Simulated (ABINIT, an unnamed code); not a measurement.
# Quasiparticle gap of LiBH4 (F-43m) in ABINIT, part 3 of 3

Aim: the G0W0 gap of LiBH4 (F-43m) on PBEsol, step by step.

ABINIT 10.8.3.22 (patched build); PBEsol and many-body steps on it, plane waves. Known limits of the many-body steps: not at the basis limit; coarse k mesh.

So far. Step 3 (Bands along the symmetry lines): The gap is 5.992 eV, as in the run before at this level. Step 4 (Empty states on the mesh, 4×4×4 mesh, 157 bands): On this mesh the gap is 5.992 eV.

**5. Screening, 4×4×4 mesh, 143 bands, screening to 217.7 eV**

The RPA dielectric matrix is built and inverted for each q.

This step: RPA screening on PBEsol, plane waves, norm-conserving pseudopotentials.

Input file run.abi:

```
acell 3*1.0 Angstrom
rprim 
  0.000000000000 2.855319000000 2.855319000000
  2.855319000000 0.000000000000 2.855319000000
  2.855319000000 2.855319000000 -0.000000000000
ntypat 3
znucl 3 5 1
natom 6
typat 1 2 3 3 3 3
xred 
  0.000000000000 0.000000000000 0.000000000000
  0.500000000000 0.500000000000 0.500000000000
  0.376786667500 0.376786667500 0.376786667500
  0.869639997500 0.376786667500 0.376786667500
  0.376786667500 0.376786667500 0.869639997500
  0.376786667500 0.869639997500 0.376786667500
pp_dirpath "pseudos"
pseudos "Li.upf, B.upf, H.upf"
ecut 34
ngkpt 4 4 4
nshiftk 1
shiftk 0 0 0
kptopt 1
chksymbreak 0
istwfk *1
occopt 1
irdwfk 1
optdriver 3
nband 143
ecuteps 8
inclvkb 2
awtr 1
symchi 1
indata_prefix "in"
outdata_prefix "out"
tmpdata_prefix "tmp"
```

Started as:

```bash
$ abinit run.abi > log
```

Numbers of over 12 decimals in the logs are rounded to 6 here.

What it wrote:

```text
.Version 10.8.3.22 of ABINIT. v10.8.2 released Aug 2026.

 Symmetries : space group F-4 3 m (#216); Bravais cF (face-center cubic)
[... echo of the input left out ...]
== DATASET  1 ==================================================================
-   mpi_nproc: 1, omp_nthreads: -1 (-1 if OMP is not activated)

--- !DatasetInfo
iteration_state: {dtset: 1, }
dimensions: {natom: 6, nkpt: 8, mband: 143, nsppol: 1, nspinor: 1, nspden: 1, mpw: 2996, }
cutoff_energies: {ecut:  34.0, pawecutdg:  -1.0, }
electrons: {nelect:   1.00000000E+01, charge:   0.00000000E+00, occopt:   1.00000000E+00, tsmear:   1.00000000E-02, }

 SCREENING: Calculation of the susceptibility and dielectric matrices

 Based on a program developped by R.W. Godby, V. Olevano, G. Onida, and L. Reining.
 Incorporated in ABINIT by V. Olevano, G.-M. Rignanese, and M. Torrent.
.Using double precision arithmetic ; gwpc =  8

[... cell and pseudopotentials left out ...]
--------------------------------------------------------------------------------

 ==== K-mesh for the wavefunctions ====
 Number of points in the irreducible wedge :     8
[... list of points left out ...]
 Together with 24 symmetry operations and time-reversal symmetry
 yields    64 points in the full Brillouin Zone.

 ==== Q-mesh for the screening function ====
 Number of points in the irreducible wedge :     8
[... list of points left out ...]
 Together with 24 symmetry operations and time-reversal symmetry
 yields    64 points in the full Brillouin Zone.

 setmesh: FFT mesh size selected  =    30x   30x   30
          total number of points  =        27000

 vcoul_init : cutoff-mode = AUXILIARY_FUNCTION
 q-points for optical limit:   1
     1)      0.000010    0.000020    0.000030

- screening: taking advantage of time-reversal symmetry
- Maximum band index for partially occupied states nbvw = 5
- Remaining bands to be divided among processors   nbcw = 138
- Number of bands treated by each node ~138

 Number of electrons calculated from density =   10.0000; Expected =   10.0000
 average of density, n =  0.031828
 r_s =    1.9575
 omega_plasma =   17.2092 [eV]

 calculating chi0 at frequencies [eV] :
  1    0.000000E+00    0.000000E+00
  2    0.000000E+00    1.720919E+01

--------------------------------------------------------------------------------
  q-point number  1        q = ( 0.000000, 0.000000, 0.000000) [r.l.u.]
--------------------------------------------------------------------------------
[... chi0 elements left out ...]
 For q-point:  0.000010 0.000020 0.000030
  dielectric constant =   2.8986
  dielectric constant without local fields =   3.2703

  Average fulfillment of the sum rule on Im[epsilon] for q-point    1 :     90.20  [%]
[... wings left out ...]
  q-point number  2        q = ( 0.250000, 0.000000, 0.000000) [r.l.u.]
--------------------------------------------------------------------------------
[... chi0 elements left out ...]
  Average fulfillment of the sum rule on Im[epsilon] for q-point    2 :     94.74  [%]

 [... 6 further q-points ...]
```

This step gave:

```yaml
eps_infinity_with_local_fields_on_this_mesh_along_the_program_s_q_direction: 2.899
the_same_without_local_fields: 3.270
plasma_frequency: 17.21 eV
plane_waves_in_the_screening_matrix: 331
```

Local fields lower ε∞ by 11 %. On a Γ-centred mesh this coarse the value itself is usually too large, while a short band sum pulls it down.

**6. Self-energy, 4×4×4 mesh, 143 bands, screening to 217.7 eV**

The self-energy is evaluated for the states that the input lists, and the levels follow from it, in one-shot runs by the linearised quasiparticle equation.

This step: G0W0 on PBEsol, plane waves, norm-conserving pseudopotentials.

run.abi: that of step 5 with these lines changed.

```diff
@@ -27,8 +27,17 @@
 irdwfk 1
-optdriver 3
+optdriver 4
 nband 143
+gwcalctyp 0
+ecutsigx 34
+symsigma 1
+nkptgw 2
+kptgw 
+  0.0000000000 0.0000000000 0.0000000000
+  0.5000000000 0.0000000000 0.0000000000
+bdgw 
+  3 9
+  4 8
 ecuteps 8
-inclvkb 2
-awtr 1
-symchi 1
+irdscr 1
+ppmodel 1
 indata_prefix "in"
```

Started as:

```bash
$ abinit run.abi > log
```

What it wrote:

```text
.Version 10.8.3.22 of ABINIT. v10.8.2 released Aug 2026.

 Symmetries : space group F-4 3 m (#216); Bravais cF (face-center cubic)
[... echo of the input left out ...]
== DATASET  1 ==================================================================
-   mpi_nproc: 1, omp_nthreads: -1 (-1 if OMP is not activated)

--- !DatasetInfo
iteration_state: {dtset: 1, }
dimensions: {natom: 6, nkpt: 8, mband: 143, nsppol: 1, nspinor: 1, nspden: 1, mpw: 2996, }
cutoff_energies: {ecut:  34.0, pawecutdg:  -1.0, }
electrons: {nelect:   1.00000000E+01, charge:   0.00000000E+00, occopt:   1.00000000E+00, tsmear:   1.00000000E-02, }

 SIGMA: Calculation of the GW corrections

 Based on a program developped by R.W. Godby, V. Olevano, G. Onida, and L. Reining.
 Incorporated in ABINIT by V. Olevano, G.-M. Rignanese, and M. Torrent.
.Using double precision arithmetic ; gwpc =  8

[... cell and pseudopotentials left out ...]
--------------------------------------------------------------------------------

 ==== K-mesh for the wavefunctions ====
 Number of points in the irreducible wedge :     8
[... list of points left out ...]
 Together with 24 symmetry operations and time-reversal symmetry
 yields    64 points in the full Brillouin Zone.

 ==== Q-mesh for screening function ====
 Number of points in the irreducible wedge :     8
[... list of points left out ...]
 Together with 24 symmetry operations and time-reversal symmetry
 yields    64 points in the full Brillouin Zone.

 vcoul_init : cutoff-mode = AUXILIARY_FUNCTION
 q-points for optical limit:   1
     1)      0.000010    0.000020    0.000030
 setmesh: FFT mesh size selected  =    45x   45x   45
          total number of points  =        91125

 Number of electrons calculated from density =   10.0000; Expected =   10.0000
 average of density, n =  0.031828
 r_s =    1.9575
 omega_plasma =   17.2092 [eV]

 === KS Band Gaps ===
  >>>> For spin  1
   Minimum direct gap =   6.2975 [eV], located at k-point      :   0.5000  0.0000  0.0000
   Fundamental gap    =   5.9924 [eV], Top of valence bands at :   0.0000  0.0000  0.0000
                                       Bottom of conduction at :   0.5000  0.0000  0.0000
 SIGMA fundamental parameters:
 PLASMON POLE MODEL  1
 number of plane-waves for SigmaX                 2975
 number of plane-waves for SigmaC and W            331
 number of plane-waves for wavefunctions          2975
 number of bands                                   143
 number of independent spin polarizations            1
 number of spinorial components                      1
 number of k-points in IBZ                           8
 number of q-points in IBZ                           8
 number of symmetry operations                      24
 number of k-points in BZ                           64
 number of q-points in BZ                           64
 number of frequencies for dSigma/dE                 9
 frequency step for dSigma/dE [eV]                0.25
 number of omega for Sigma on real axis              0
 max omega for Sigma on real axis  [eV]           0.00
 zcut for avoiding poles [eV]                     0.10

 EPSILON^-1 parameters (SCR file):
 dimension of the eps^-1 matrix on file            331
 dimension of the eps^-1 matrix used               331
 number of plane-waves for wavefunctions          2975
 number of bands                                   143
 number of q-points in IBZ                           8
 number of frequencies                               2
 number of real frequencies                          1
 number of imag frequencies                          1

 matrix elements of self-energy operator (all in [eV])

 Perturbative Calculation

--- !SelfEnergy_ee
iteration_state: {dtset: 1, }
kpoint     : [   0.000,    0.000,    0.000, ]
spin       : 1
KS_gap     :    7.219
QP_gap     :    9.883
Delta_QP_KS:    2.665
data: !SigmaeeData |
     Band     E0 <VxcDFT>   SigX SigC(E0)      Z dSigC/dE  Sig(E)    E-E0       E
        3  -1.929 -12.774 -16.783   1.896   0.795  -0.257 -14.454  -1.680  -3.609
        4  -1.929 -12.774 -16.783   1.896   0.795  -0.257 -14.454  -1.680  -3.609
        5  -1.929 -12.774 -16.783   1.896   0.795  -0.257 -14.454  -1.680  -3.609
        6   5.290  -9.998  -5.046  -3.751   0.820  -0.219  -9.014   0.984   6.274
        7   6.874  -8.805  -3.908  -3.569   0.833  -0.200  -7.699   1.106   7.979
        8   6.874  -8.805  -3.908  -3.569   0.833  -0.200  -7.699   1.106   7.979
        9   6.874  -8.805  -3.908  -3.569   0.833  -0.200  -7.699   1.106   7.979

--- !SelfEnergy_ee
iteration_state: {dtset: 1, }
kpoint     : [   0.500,    0.000,    0.000, ]
spin       : 1
KS_gap     :    6.297
QP_gap     :    8.876
Delta_QP_KS:    2.579
data: !SigmaeeData |
     Band     E0 <VxcDFT>   SigX SigC(E0)      Z dSigC/dE  Sig(E)    E-E0       E
        4  -2.234 -12.580 -16.671   1.947   0.794  -0.259 -14.283  -1.702  -3.936
        5  -2.234 -12.580 -16.671   1.947   0.794  -0.259 -14.283  -1.702  -3.936
        6   4.063  -8.521  -4.170  -3.303   0.837  -0.195  -7.644   0.877   4.940
        7   6.420  -7.795  -3.007  -3.523   0.840  -0.190  -6.732   1.063   7.483
        8   6.420  -7.795  -3.007  -3.523   0.840  -0.190  -6.732   1.063   7.483

== END DATASET(S) ==============================================================
================================================================================

 -outvars: echo values of variables after computation  --------
           etotal      0.0000000000E+00
            nband         143
             nkpt           8
          spgroup         216
 [... the other variables as echoed above ...]

 Calculation completed.
```

This step gave:

| Property | Result |
| --- | --- |
| G0W0 gap on the points computed | 8.549 eV |
| starting gap on the mesh | 5.992 eV |
| k of the valence top | 0, 0, 0 |
| k of the conduction bottom | 0.5, 0, 0 |
| Z at the valence top | 0.795 |
| Z at the conduction bottom | 0.837 |
| least direct G0W0 gap on the computed points | 8.876 eV |

The gap on the mesh goes from 5.99 eV to 8.55 eV, a correction of +2.56 eV.

Limits: finite bands, cutoff and mesh; coarse k mesh. v1 is the top filled band, c1 the lowest empty one. The levels before and after the correction (eV, zero at the valence-band top of each column):

```
           conduction bottom  valence top
Kohn-Sham               5.99         0.00
     G0W0               8.55         0.00
```

```
                     level  energy (eV)
Kohn-Sham          Γ v3-v1        0.000
Kohn-Sham             Γ c1        7.219
Kohn-Sham          Γ c2-c4        8.803
Kohn-Sham  (0.5 0 0) v2-v1       -0.305
Kohn-Sham     (0.5 0 0) c1        5.992
Kohn-Sham  (0.5 0 0) c2-c3        8.349
     G0W0          Γ v3-v1        0.000
     G0W0             Γ c1        9.883
     G0W0          Γ c2-c4       11.588
     G0W0  (0.5 0 0) v2-v1       -0.327
     G0W0     (0.5 0 0) c1        8.549
     G0W0  (0.5 0 0) c2-c3       11.092
```

**8. What came out**

| Property | Result |
| --- | --- |
| PBEsol gap | 5.99 eV, indirect |
| G0W0 gap on the mesh | 8.55 eV |
| GW settings | 4×4×4 mesh, 143 bands, screening to 217.7 eV, Godby-Needs plasmon pole |
| known limits | not at the basis limit; coarse k mesh |

G0W0 moves the gap on the mesh from 5.99 eV to 8.55 eV (+2.56 eV), with Z of 0.80 and 0.84 at the edges. Local fields lower the RPA ε∞ on this mesh from 3.27 to 2.90; a Γ-centred mesh this coarse tends to raise both, most where the direct gap is narrow, while a short band sum lowers them. Only 2 of the mesh's irreducible points were corrected, so a valley elsewhere could overtake. Bands and cutoff are finite, so the gap is not at the basis limit. The miss can reach some tenths of an eV and take either sign; the mesh is an error of its own. In the G0W0 run levels were corrected at 2 k points alone, so a gap called «on the mesh» is the least over those, and an edge elsewhere would be missed. The 4×4×4 mesh is coarse for this cell, which bears on the long-range parts of exchange and screening.

[Paths, hosts, dates, memory and timing lines, banners, echoed tables and standing remarks are left out of the program output.]

[Logs are printed without paths, hosts, clocks, repeated set-up lines and the standing remarks that a program may print on its own settings, such as how far it seeks lower states.]

[Runs of the session that timed out or met a known fault of the program may be left out.]

[Hosts, paths, dates, database ids (printed as entryN), source tags and the programs' standing remarks are cut or masked in the printed files.]

[G0W0 gaps are taken among the corrected bands and points alone; a level outside them can change the order at an edge.]

[Where the unnamed code stands beside ABINIT at settings called matched, ABINIT's density can come from a denser mesh and the files from another edition; pairs whose starting gaps differed by over 0.03 eV were left out, so agreement reads better than it is.]
